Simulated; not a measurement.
# C (Fd-3m): Bi_C, q = −1

Wanted: the geometry of Bi_C at charge −1 in C (Fd-3m), and the states that it brings. We take a cell of 128 host atoms with 1 C taken out and 1 Bi put in.

Method: plane-wave PAW DFT, PBEsol; relaxation and single points of a defect supercell at fixed charge in a uniform background.

## (1) Set-up

The cell holds 128 atoms: 127 C and 1 Bi. Cell: a = 10.052 Å, b = 10.052 Å, c = 10.052 Å, α = 60.0°, β = 60.0°, γ = 60.0°. It derives from C (space group Fd-3m). Nearest the centre at fractional (0.500, 0.500, 0.500): Bi85 at 0.00 Å, C86 at 1.54 Å, C84 at 1.54 Å, C78 at 1.54 Å, C54 at 1.54 Å, C87 at 2.51 Å, C83 at 2.51 Å, C79 at 2.51 Å. The cell carries charge −1.

Screening for the image-charge correction: ε∞ = 5.87, ε0 = 5.87, from a response run on this crystal (DFPT, PBEsol) at that run's own cell.

The cell's shortest repeat is 10.1 Å.

## (2) Relaxation, PBEsol

Random displacements of about 0.05 Å break the site symmetry at the start, so that the relaxation can reach a distorted minimum if there is one. Forces are taken at one point at (¼, ¼, ¼). The cell holds 1 electron more than the neutral one, with a uniform background that keeps it neutral on the whole.

Contents of qm1.relax/input.yaml:

```yaml
crystal:
  lattice:
    - [0.0, 7.10752372, 7.10752372]
    - [7.10752372, 0.0, 7.10752372]
    - [7.10752372, 7.10752372, 0.0]
  atoms:
    - { symbol: C, position: [0.0, 0.0, 0.0] }
    - { symbol: C, position: [0.0625, 0.0625, 0.0625] }
[... 19 atom lines left out ...]
    - { symbol: C, position: [0.0625, 0.5625, 0.5625] }
[... 1 atom line left out ...]
    - { symbol: C, position: [0.0625, 0.5625, 0.8125] }
[... 21 atom lines left out ...]
    - { symbol: C, position: [0.3125, 0.3125, 0.5625] }
    - { symbol: C, position: [0.25, 0.25, 0.75] }
    - { symbol: C, position: [0.3125, 0.3125, 0.8125] }
[... 3 atom lines left out ...]
    - { symbol: C, position: [0.3125, 0.5625, 0.3125] }
    - { symbol: C, position: [0.25, 0.5, 0.5] }
    - { symbol: C, position: [0.3125, 0.5625, 0.5625] }
    - { symbol: C, position: [0.25, 0.5, 0.75] }
    - { symbol: C, position: [0.3125, 0.5625, 0.8125] }
[... 2 atom lines left out ...]
    - { symbol: C, position: [0.25, 0.75, 0.25] }
    - { symbol: C, position: [0.3125, 0.8125, 0.3125] }
    - { symbol: C, position: [0.25, 0.75, 0.5] }
    - { symbol: C, position: [0.3125, 0.8125, 0.5625] }
    - { symbol: C, position: [0.25, 0.75, 0.75] }
[... 6 atom lines left out ...]
    - { symbol: C, position: [0.5625, 0.0625, 0.5625] }
[... 1 atom line left out ...]
    - { symbol: C, position: [0.5625, 0.0625, 0.8125] }
[... 3 atom lines left out ...]
    - { symbol: C, position: [0.5625, 0.3125, 0.3125] }
    - { symbol: C, position: [0.5, 0.25, 0.5] }
    - { symbol: C, position: [0.5625, 0.3125, 0.5625] }
    - { symbol: C, position: [0.5, 0.25, 0.75] }
    - { symbol: C, position: [0.5625, 0.3125, 0.8125] }
[... 1 atom line left out ...]
    - { symbol: C, position: [0.5625, 0.5625, 0.0625] }
    - { symbol: C, position: [0.5, 0.5, 0.25] }
    - { symbol: C, position: [0.5625, 0.5625, 0.3125] }
    - { symbol: Bi, position: [0.5, 0.5, 0.5] }
    - { symbol: C, position: [0.5625, 0.5625, 0.5625] }
    - { symbol: C, position: [0.5, 0.5, 0.75] }
    - { symbol: C, position: [0.5625, 0.5625, 0.8125] }
[... 1 atom line left out ...]
    - { symbol: C, position: [0.5625, 0.8125, 0.0625] }
    - { symbol: C, position: [0.5, 0.75, 0.25] }
    - { symbol: C, position: [0.5625, 0.8125, 0.3125] }
    - { symbol: C, position: [0.5, 0.75, 0.5] }
    - { symbol: C, position: [0.5625, 0.8125, 0.5625] }
[... 7 atom lines left out ...]
    - { symbol: C, position: [0.8125, 0.0625, 0.5625] }
[... 4 atom lines left out ...]
    - { symbol: C, position: [0.75, 0.25, 0.25] }
    - { symbol: C, position: [0.8125, 0.3125, 0.3125] }
    - { symbol: C, position: [0.75, 0.25, 0.5] }
    - { symbol: C, position: [0.8125, 0.3125, 0.5625] }
    - { symbol: C, position: [0.75, 0.25, 0.75] }
[... 2 atom lines left out ...]
    - { symbol: C, position: [0.8125, 0.5625, 0.0625] }
    - { symbol: C, position: [0.75, 0.5, 0.25] }
    - { symbol: C, position: [0.8125, 0.5625, 0.3125] }
    - { symbol: C, position: [0.75, 0.5, 0.5] }
[... 5 atom lines left out ...]
    - { symbol: C, position: [0.75, 0.75, 0.25] }
[... 4 atom lines left out ...]
    - { symbol: C, position: [0.8125, 0.8125, 0.8125] }
  host:
    repeats: [4, 4, 4]
    atoms:
      - { symbol: C, position: [0.0, 0.0, 0.0] }
      - { symbol: C, position: [0.25, 0.25, 0.25] }
total_charge: -1
basis:
  ecutwfc: 420
  xc_grid: 2
hamiltonian:
  xc: pbesol
  pseudopotentials: { kind: paw, paw: { folder: soft_1 }, xc_functional: pbe }
kpoints:
  mp_grid: { grid: [1, 1, 1], shift: [0.25, 0.25, 0.25] }
scf:
  occupations: { method: fixed }
  max_iter: 100
output:
  forces: true
  charged_corrections:
    epsilon: 5.87
    static_epsilon: 5.87
    defect_position: [0.5, 0.5, 0.5]
relax:
  f_tol: 0.02
  max_steps: 80
  random_displacement: { amplitude: 0.05, seed: 2344 }
checkpoint:
  write: "../qm1.relax.run"
  compress: false
  write_wavefunctions: true
  write_every: 100000
```

The run is started by

```
$ dft run input.yaml --threads 4 --pin off --max-ram 7536MiB --backend cpu --events-out ev --progress --plain --runs-dir out
```

Numbers of over 12 decimals in the logs are rounded to 6 here.

Log:

```text
[... repeated set-up lines and file paths are left out, and long positions are rounded to six places ...]
Engine: dft, aarch64-unknown-linux-gnu
Pseudopotentials: kind: paw
Pseudopotential: C, paw, valence charge 4, recommended cutoff 420 eV (normal), soft_1/C.paw
Pseudopotential: Bi, paw, valence charge 15, recommended cutoff 420 eV (normal), soft_1/Bi.paw
Functional definition: PBEsol
  exchange = pbesol_x
  correlation = pbesol_c
Crystal: 128 atoms, lattice volume = 718.100 Å³
Basis set: ecut = 420 eV, 14163 PW (Γ), exchange–correlation on 144×144×144 points (8 copies of the dense FFT grid, shifted against one another)
Bands: 390, of which v1, the nominal top of the filled ones, is band 262 counted from 1 (261 counted from 0)
Symmetry: 1 space group operations
k-points: 1
Non-local potential: C, projectors of the file, l = 0: 2, l = 1: 2, l = 2: 1
Non-local potential: Bi, projectors of the file, l = 0: 2, l = 1: 2, l = 2: 2, l = 3: 1
PAW form: soft (Blöchl's): semilocal exchange-correlation on the pseudo side does not see the compensation charge
PAW frozen core: C, regenerated for the run's functional, and the local potential with it (the file was generated under x = pbe(κ = 0.804, μ = 0.219515), c = pbe(β = 0.066725))
PAW frozen core: Bi, regenerated for the run's functional, and the local potential with it (the file was generated under x = pbe(κ = 0.804, μ = 0.219515), c = pbe(β = 0.066725))
PAW one-centre angular grid: C, 110 points (default); XC on 64 Gauss nodes
PAW one-centre angular grid: Bi, 590 points (default); XC on 64 Gauss nodes
Initial density: superposition of atomic densities (chi_scale 0.1, normalization cell, long waves kept (reshape's long-wave potential 0.25 eV rms))
Initial wavefunctions: pseudopotential atomic-orbital guess
Functional: x = pbesol(κ = 0.804, μ = 0.123457), c = pbesol(β = 0.046)
SCF iter   1: F=—  HF=-43538.696177 eV  |F-HF|=—  |Δ(HF+E_count)|=         —  Δρ=1.46e-1  dr2=1.18e2  ethr=3.10e-3  ⟨swp⟩=8.0  Hψ=1542  notcnv=0  defer=122
preconditioner: auto → Resta (q_TF=auto, 2.589 Å⁻¹)  ε∞=4.3  [insulator: Δε(μ)=0.205 eV  Ē_g=17.360 eV  n_scr=180 (ndim 8)  ℏωp=31.5 eV  f_vac=0.000  ε∞_Penn≈4.3]
SCF iter   2: F=—  HF=-43507.365030 eV  |F-HF|=—  |Δ(HF+E_count)|=    3.13e1  Δρ=7.68e-2  dr2=3.06e1  ethr=3.10e-3  ⟨swp⟩=5.0  Hψ=684  notcnv=0  defer=123
SCF iter   3: F=—  HF=-43495.964597 eV  |F-HF|=—  |Δ(HF+E_count)|=    1.14e1  Δρ=1.47e-2  dr2=2.47e0  ethr=3.10e-3  ⟨swp⟩=4.0  Hψ=669  notcnv=0  defer=125
SCF iter   4: F=—  HF=-43495.555229 eV  |F-HF|=—  |Δ(HF+E_count)|=   4.09e-1  Δρ=4.42e-3  dr2=9.57e-2  ethr=4.72e-4  ⟨swp⟩=5.0  Hψ=678  notcnv=0  defer=124
SCF iter   5: F=—  HF=-43495.591954 eV  |F-HF|=—  |Δ(HF+E_count)|=   3.67e-2  Δρ=1.68e-3  dr2=3.02e-2  ethr=1.83e-5  ⟨swp⟩=4.0  Hψ=670  notcnv=0  defer=126
SCF iter   6: F=—  HF=-43495.591345 eV  |F-HF|=—  |Δ(HF+E_count)|=   6.09e-4  Δρ=3.84e-4  dr2=1.06e-3  ethr=5.75e-6  ⟨swp⟩=5.0  Hψ=760  notcnv=0  defer=126
SCF iter   7: F=—  HF=-43495.590842 eV  |F-HF|=—  |Δ(HF+E_count)|=   5.03e-4  Δρ=1.09e-4  dr2=6.95e-5  ethr=2.02e-7  ⟨swp⟩=5.0  Hψ=661  notcnv=0  defer=126
SCF iter   8: F=-43495.590855 eV  HF=-43495.590859 eV  |F-HF|=3.71e-6  |Δ(HF+E_count)|=   1.71e-5  Δρ=3.30e-5  dr2=8.49e-6  ethr=1.91e-9  ⟨swp⟩=9.0  Hψ=1546  notcnv=0
SCF 1 converged in 8 iterations: F = -43495.590855 eV  dr2 = 8.49e-6
  greatest PAW one-centre occupation: 0.995 electrons in one spin orbital (limit 2), on the Bi atom at site 84 (counted from 0), in its partial waves of l = 2
relax step   1: F+E_penalty+E_count = -43495.59085549 eV  Δ(F+E_penalty+E_count) = +0.000e0 eV  max|allowed force component| = 2.986e1 eV/Å  Δτ_max = 0.0000 Å  (8 SCF iters, dr2 threshold 1.00e-5 eV, accepted)
[... the SCF cycles and remarks between the steps are left out from here to the last step ...]
relax step   2: F+E_penalty+E_count = -43517.94375830 eV  Δ(F+E_penalty+E_count) = -2.235e1 eV  max|allowed force component| = 1.072e1 eV/Å  Δτ_max = 0.1949 Å  (6 SCF iters, dr2 threshold 1.00e-4 eV, accepted)
relax step   3: F+E_penalty+E_count = -43527.68907265 eV  Δ(F+E_penalty+E_count) = -9.745e0 eV  max|allowed force component| = 3.014e0 eV/Å  Δτ_max = 0.2000 Å  (5 SCF iters, dr2 threshold 1.00e-4 eV, accepted)
relax step   4: F+E_penalty+E_count = -43528.89259885 eV  Δ(F+E_penalty+E_count) = -1.204e0 eV  max|allowed force component| = 7.130e-1 eV/Å  Δτ_max = 0.1054 Å  (5 SCF iters, dr2 threshold 1.00e-4 eV, accepted)
relax step   5: F+E_penalty+E_count = -43528.97895597 eV  Δ(F+E_penalty+E_count) = -8.636e-2 eV  max|allowed force component| = 2.407e-1 eV/Å  Δτ_max = 0.0352 Å  (5 SCF iters, dr2 threshold 3.18e-5 eV, accepted)
relax step   6: F+E_penalty+E_count = -43528.98428489 eV  Δ(F+E_penalty+E_count) = -5.329e-3 eV  max|allowed force component| = 6.494e-2 eV/Å  Δτ_max = 0.0077 Å  (4 SCF iters, dr2 threshold 3.62e-6 eV, accepted)
relax step   7: F+E_penalty+E_count = -43528.98072942 eV  Δ(F+E_penalty+E_count) = +3.555e-3 eV  max|allowed force component| = 1.399e-1 eV/Å  Δτ_max = 0.0312 Å  (6 SCF iters, rejected (line search))
SCF iter   1: F=—  HF=-43528.989998 eV  |F-HF|=—  |Δ(HF+E_count)|=         —  Δρ=1.29e-3  dr2=1.44e-2  ethr=2.71e-5  ⟨swp⟩=5.0  Hψ=748  notcnv=0  defer=126
SCF iter   2: F=—  HF=-43528.986820 eV  |F-HF|=—  |Δ(HF+E_count)|=   3.18e-3  Δρ=5.72e-4  dr2=1.50e-3  ethr=2.76e-6  ⟨swp⟩=2.0  Hψ=660  notcnv=0  defer=126
SCF iter   3: F=—  HF=-43528.986335 eV  |F-HF|=—  |Δ(HF+E_count)|=   4.86e-4  Δρ=1.71e-4  dr2=1.31e-4  ethr=2.87e-7  ⟨swp⟩=3.0  Hψ=533  notcnv=0  defer=121
SCF iter   4: F=—  HF=-43528.986328 eV  |F-HF|=—  |Δ(HF+E_count)|=   6.88e-6  Δρ=3.01e-5  dr2=3.77e-6  ethr=2.51e-8  ⟨swp⟩=3.0  Hψ=536  notcnv=0  defer=121
SCF iter   5: F=—  HF=-43528.985636 eV  |F-HF|=—  |Δ(HF+E_count)|=   6.92e-4  Δρ=7.84e-6  dr2=4.08e-7  ethr=7.19e-10  ⟨swp⟩=3.0  Hψ=533  notcnv=0  defer=120
SCF iter   6: F=-43528.985636 eV  HF=-43528.985636 eV  |F-HF|=7.97e-9  |Δ(HF+E_count)|=   2.11e-8  Δρ=1.89e-6  dr2=2.28e-8  ethr=1.91e-11  ⟨swp⟩=5.0  Hψ=974  notcnv=0
SCF 8 converged in 6 iterations: F = -43528.985636 eV  dr2 = 2.28e-8
relax step   8: F+E_penalty+E_count = -43528.98563590 eV  Δ(F+E_penalty+E_count) = -1.351e-3 eV  max|allowed force component| = 1.049e-2 eV/Å  Δτ_max = 0.0114 Å  (6 SCF iters, accepted)
NSCF: frozen V_eff on 1 k-points
the band table was solved once a step of the walk had ended and its energy, with any forces and stress, was formed, with the checks that follow a solve (1841 applications of the Hamiltonian). They found nothing against the state; [...]
SCF converged after 6 iterations
Free energy (F): -43528.985636 eV
Harris-Foulkes:  -43528.985636 eV  (|F-HF|=7.97e-9)
Internal energy: -43528.985636 eV  (E = F + TS)
E sigma→0 (E₀):  -43528.985636 eV
Fermi energy:    17.776659 eV
--- Per-component energies (eV) ---
  E_band       = 2472.137764
  E_kinetic    = 11819.356545
  E_local      = -7867.532045  (includes V_loc(G=0)·N_el)
  E_nonlocal   = 3346.130203
  E_hartree    = 2062.132263
  E_xc         = -6216.594613
  E_vxc        = -7648.805319  (∫ρ·V_xc dr)
  E_paw        = -22722.643848  (= ΣΔE_a)
  E_vpaw       = -1301.277144  (= ΣTr[D̂ρ^β])
  E_aug_tail   = 0.002783  (compensation charges beyond the density's cutoff)
  E_ewald      = -23952.606480
  E_core_change = 2.769556  (= ΣΔE_core)
  E_smearing   = -0.000000  (= −TS)
  E_closure    = 0.000000  (closes the sum)
  E_deformation_potential = -22.354398  (in the stress; not in F)
  Σ components = -43528.985636   (vs F -43528.985636, Δ=0.00e0)
--- Forces (eV/Å), atoms counted from 1 ---
  atom   1  C     -0.00119280    -0.00047247    -0.00098356
  atom   2  C     -0.00046334     0.00000754     0.00016492
  [... 50 atoms left out ...]
  atom  53  C      0.00734823    -0.00234254    -0.00119486
  atom  54  C     -0.00231469     0.00652070     0.00163346
  atom  55  C      0.00114445    -0.00223497     0.00053443
  [... 22 atoms left out ...]
  atom  78  C      0.00174380     0.00022978    -0.00464513
  [... 4 atoms left out ...]
  atom  83  C     -0.00213339    -0.00040089     0.00373410
  atom  84  C     -0.00647597    -0.01048542     0.00782274
  atom  85  Bi     0.00299331     0.00189311    -0.00045957
  atom  86  C     -0.00360942    -0.00268722    -0.00848792
  [... 22 atoms left out ...]
  atom 109  C      0.00156233     0.00123231    -0.00424329
  [... 7 atoms left out ...]
  atom 117  C      0.00291539    -0.00045073    -0.00035517
  [... 11 atoms left out ...]
  max |Σ_I F_I| component: 5.25e-5 eV/Å
--- Charged-cell corrections in eV (Makov–Payne, q = -1.000 e, ε = 5.870) ---
  F (periodic)     = -43528.985636  (uncorrected; the corrections below are reported, never added to it)
  E_corr1          = +0.395605  (monopole, q²α_M/2εL)
  F Makov-Payne    = -43528.590031  (F + E_corr1; no measured alignment; for a localised charge, not one spread in a band: unchecked)
  no potential alignment in this run, which stands beside a crystal: run the host's input off dft write-host-input, and read the two finished runs by dft place-levels (neither reads a slab, a wire or a sheet, whose cell leaves a vacuum)
--- Band table (eV) ---
  k-point 0: bands = ["-8.3307", "-8.3109", "-8.3097", "-7.9446", [... 382 left out ...] "24.8185", "24.8628", "24.8633", "24.9007"]
--- Relaxed structure (8 steps of the walk, 7 accepted, 0 SCFs on fresh bases) ---
  F+E_penalty+E_count = -43528.98563590 eV   max|allowed force component| = 1.049e-2 eV/Å
  atoms:
    - { symbol: C, position: [0.000748, -0.000363, -6.209144239362123e-5] }
    - { symbol: C, position: [0.063334, 0.062223, 0.062524] }
    [... 50 atoms left out ...]
    - { symbol: C, position: [0.239459, 0.502215, 0.502514] }
    - { symbol: C, position: [0.256315, 0.582101, 0.582357] }
    - { symbol: C, position: [0.238619, 0.502462, 0.757002] }
    [... 22 atoms left out ...]
    - { symbol: C, position: [0.583192, 0.255335, 0.582304] }
    [... 4 atoms left out ...]
    - { symbol: C, position: [0.503308, 0.502198, 0.238722] }
    - { symbol: C, position: [0.583094, 0.581952, 0.255858] }
    - { symbol: Bi, position: [0.497869, 0.496852, 0.497315] }
    - { symbol: C, position: [0.578310, 0.577179, 0.577441] }
    [... 22 atoms left out ...]
    - { symbol: C, position: [0.757831, 0.237553, 0.502721] }
    [... 7 atoms left out ...]
    - { symbol: C, position: [0.756055, 0.501172, 0.501469] }
    [... 11 atoms left out ...]
```

Elapsed: 2.1 min, on 4 threads of Arm Neoverse V1, shared host; peak memory 1.9 GiB; 7.9 min of CPU time.

Relaxation path:

| step | energy less that of the first step (eV) | largest force component (eV/Å) |
| --- | --- | --- |
| 1 | 0.0000 | 29.8624 |
| 2 | -22.3529 | 10.7204 |
| 3 | -32.0982 | 3.0139 |
| 4 | -33.3017 | 0.7130 |
| 5 | -33.3881 | 0.2407 |
| 6 | -33.3934 | 0.0649 |
| 7 | -33.3899 | 0.1399 |
| 8 | -33.3948 | 0.0105 |

Relaxation step 7 was tried and not accepted.

The atoms that moved most (Å, from the sites as typed, ahead of the random displacement, the mean shift of all atoms taken out):

| atom | dx | dy | dz | length |
| --- | --- | --- | --- | --- |
| C54 | 0.284 | -0.262 | -0.262 | 0.467 |
| C78 | -0.262 | 0.284 | -0.261 | 0.466 |
| C84 | -0.261 | -0.260 | 0.283 | 0.464 |
| C86 | 0.214 | 0.215 | 0.215 | 0.372 |
| C55 | 0.071 | -0.035 | -0.065 | 0.103 |
| C61 | 0.071 | -0.065 | -0.035 | 0.103 |
| C79 | -0.035 | 0.071 | -0.065 | 0.103 |
| C109 | -0.065 | 0.071 | -0.035 | 0.102 |

The largest force component ends at 0.0105 eV/Å, within the tolerance of 0.02 eV/Å. The energy fell by 33.39 eV, counted from the randomly displaced start.

Neighbours of Bi85 at the end:

| atom | distance (Å) |
| --- | --- |
| C86 | 1.977 |
| C84 | 1.983 |
| C78 | 1.984 |
| C54 | 1.984 |
| C53 | 2.545 |
| C77 | 2.546 |
| C83 | 2.546 |
| C55 | 2.609 |
| C79 | 2.609 |
| C61 | 2.610 |
| C91 | 2.610 |
| C109 | 2.610 |
| C115 | 2.611 |
| C87 | 2.637 |
| C93 | 2.638 |
| C117 | 2.638 |

(Continued in part 2 of 2.)

[Logs are printed without paths, hosts, clocks, repeated set-up lines and the standing remarks that a program may print on its own settings, such as how far it seeks lower states.]

[Hosts, paths, dates, database ids (printed as entryN), source tags and the programs' standing remarks are cut or masked in the printed files.]

[A defect's name tells the site on which it was built; relaxed atoms can leave that site.]

[For some hosts the program warned that the k-mesh of the response run may be too coarse for force constants and the static dielectric constant; such warnings are not shown here.]
